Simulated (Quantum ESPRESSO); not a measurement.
# AlAs (F-43m): converging a phonon run, part 8 of 8

Wanted: convergence of the phonon frequencies of AlAs (F-43m).

Quantum ESPRESSO 7.5; DFT LDA, scalar-relativistic, plane waves, PseudoDojo norm-conserving pseudopotentials.

So far. Step 54 (Zone-centre response, conv_thr 1e-12 Ry): The highest optical mode without the LO-TO term lies at 358.9 cm⁻¹, +0.1 from the run before; 23 response iterations. The relaxed cell has a = 5.624 Å (conventional setting).

### Step 60. Linear response at Γ, tr2_ph 1e-18

It starts from a fresh copy of the ground state of step 53.

ph.in

```
phonons
 &inputph
    prefix='x',
    outdir='./tmp',
    fildyn='s.dyn',
    tr2_ph=1.0d-18,
    epsil=.true.,
 /
0.000000000000 0.000000000000 0.000000000000
```

The run is started by

```bash
OMP_NUM_THREADS=1 mpirun -n 4 ph.x -nk 4 -in ph.in > ph.out
```

Output:

```text
[banners, grids, parts of the stress and lines that vanish by symmetry left out]
[banner, memory and clock lines left out]
Program PHONON v.7.5

[...]
Exchange-correlation= PW
                           (   1   4   0   0   0   0   0)
[...]
kinetic-energy cut-off    =      80.0000  Ry
     charge density cut-off    =     320.0000  Ry
     convergence threshold     =      1.0E-18
[...]
Exchange-correlation= PW
                           (   1   4   0   0   0   0   0)
[...]
q = (   0.0000000   0.0000000   0.0000000 )
     25 Sym.Ops. (with q -> -q+G )
     G cutoff =  915.5781  (  29003 G-vectors)     FFT grid: ( 45, 45, 45)
     number of k points=    72
[...]
Mode symmetry, T_d (-43m)  point group:
[...]
Dielectric constant
[...]
End of electric fields calculation
          Dielectric constant in cartesian axis
          (       9.454206415       0.000000000      -0.000000000 )
          (       0.000000000       9.454206415      -0.000000000 )
          (       0.000000000      -0.000000000       9.454206415 )
          Effective charges (d Force / dE) in cartesian axis without acoustic sum rule applied (asr)
           atom    1  Al    Mean Z*:        2.13013
      Ex  (        2.13013       -0.00000        0.00000 )
      Ey  (       -0.00000        2.13013        0.00000 )
      Ez  (       -0.00000        0.00000        2.13013 )
           atom    2  As    Mean Z*:       -2.13690
      Ex  (       -2.13690        0.00000        0.00000 )
      Ey  (        0.00000       -2.13690        0.00000 )
      Ez  (        0.00000        0.00000       -2.13690 )
          Effective charges Sum: Mean:       -0.00678
[...]
Effective charges (d Force / dE) in cartesian axis with asr applied:
           atom    1  Al    Mean Z*:        2.13352
[...]
atom    2  As    Mean Z*:       -2.13352
[...]
Representation #   1 modes #   1   2   3

     Self-consistent Calculation
```

Run time: 2.8 min. Hardware: 4 MPI ranks of Arm Neoverse V1, shared host.

The run was cut off at its time limit.

### Step 61. Linear response at Γ, tr2_ph 1e-20

It starts from a fresh copy of the ground state of step 53.

Changes to ph.in since step 60:

```diff
@@ -5,3 +5,3 @@
     fildyn='s.dyn',
-    tr2_ph=1.0d-18,
+    tr2_ph=1.0d-20,
     epsil=.true.,
```

Output:

```text
[banners, grids, parts of the stress and lines that vanish by symmetry left out]
[banner, memory and clock lines left out]
Program PHONON v.7.5

[...]
Exchange-correlation= PW
                           (   1   4   0   0   0   0   0)
[...]
kinetic-energy cut-off    =      80.0000  Ry
     charge density cut-off    =     320.0000  Ry
     convergence threshold     =      1.0E-20
[...]
Exchange-correlation= PW
                           (   1   4   0   0   0   0   0)
[...]
q = (   0.0000000   0.0000000   0.0000000 )
     25 Sym.Ops. (with q -> -q+G )
     G cutoff =  915.5781  (  29003 G-vectors)     FFT grid: ( 45, 45, 45)
     number of k points=    72
[...]
Mode symmetry, T_d (-43m)  point group:
[...]
Dielectric constant
[...]
End of electric fields calculation
          Dielectric constant in cartesian axis
          (       9.454206384       0.000000000       0.000000000 )
          (       0.000000000       9.454206384       0.000000000 )
          (       0.000000000       0.000000000       9.454206384 )
          Effective charges (d Force / dE) in cartesian axis without acoustic sum rule applied (asr)
           atom    1  Al    Mean Z*:        2.13013
      Ex  (        2.13013        0.00000       -0.00000 )
      Ey  (        0.00000        2.13013       -0.00000 )
      Ez  (       -0.00000       -0.00000        2.13013 )
           atom    2  As    Mean Z*:       -2.13690
      Ex  (       -2.13690        0.00000        0.00000 )
      Ey  (        0.00000       -2.13690       -0.00000 )
      Ez  (        0.00000       -0.00000       -2.13690 )
          Effective charges Sum: Mean:       -0.00678
[...]
Effective charges (d Force / dE) in cartesian axis with asr applied:
           atom    1  Al    Mean Z*:        2.13352
[...]
atom    2  As    Mean Z*:       -2.13352
[...]
Representation #   1 modes #   1   2   3
[...]
iter #   1   av.it.:  10.8
      thresh= 1.000E-02 alpha_mix =  0.700 |ddv_scf|^2 =  4.338E-06
```

Wall time 3.3 min (4 MPI ranks).

The run was cut off at its time limit.

### Step 62. Summary of results

* space group after relaxation: F-43m
* volume per atom: 22.2 Å³
* gap on the k-mesh: 1.32 eV
* highest optical zone-centre mode (no LO-TO term): 358.9 cm⁻¹
* highest mode moved by the LO-TO term: 394.5 cm⁻¹
* mean high-frequency dielectric constant: 9.45
* largest Born charge in size (third of the trace): 2.14 e
* mean static dielectric constant: 11.4
* imaginary optical modes at the zone centre (no q mesh in this session): none
* shift between the two tightest values of ecutwfc: 0.060 cm⁻¹
* shift between the two tightest values of k divisions: 0 cm⁻¹
* shift between the two tightest values of ecutrho/ecutwfc: 0 cm⁻¹

**Reading.** The step to the tightest ecutrho/ecutwfc moves no mode (acoustic ones at Γ apart) by more than 0.05 cm⁻¹, and from ecutrho/ecutwfc 6 on these modes hold within 1 cm⁻¹ of the tightest run. Over the series in ecutrho/ecutwfc the highest listed mode runs from 358.9 to 358.9 cm⁻¹. The step to the tightest k divisions moves no mode (acoustic ones at Γ apart) by more than 0.05 cm⁻¹, and from k divisions 6 on these modes hold within 1 cm⁻¹ of the tightest run. Over the series in k divisions the highest listed mode runs from 358.9 to 366.3 cm⁻¹ and the CPU time spans a factor of 28. The step to the tightest ecutwfc moves no mode (acoustic ones at Γ apart) by more than 0.10 cm⁻¹, and from ecutwfc 64 Ry on these modes hold within 1 cm⁻¹ of the tightest run. Over the series in ecutwfc the highest listed mode runs from 319.7 to 359.0 cm⁻¹ and the CPU time spans a factor of 9.3. At the LDA level the optical modes of AlAs (F-43m) at the zone centre (no LO-TO term) lie at 359 cm⁻¹. Along the directions run, the highest mode that the macroscopic field moves lies at 395 cm⁻¹. Lattice motion raises the mean dielectric constant from 9.454 to 11.43. The Born charge of Al is 2.130 e against a formal charge of +3: moving the atom carries less polarisation than a rigid ion would, as is usual in tetrahedral, largely covalent crystals. The Lyddane-Sachs-Teller relation holds: (ωLO/ωTO)² is 1.21 and ε₀/ε∞ is 1.21. These are harmonic frequencies at zero temperature: anharmonic shifts and linewidths and thermal expansion are left out.

[Host names and launcher messages were left out of these logs when they were recorded.]

[Logs are printed without paths, hosts, clocks, repeated set-up lines and the standing remarks that a program may print on its own settings, such as how far it seeks lower states.]

[Hosts, paths, dates, database ids (printed as entryN), source tags and the programs' standing remarks are cut or masked in the printed files.]
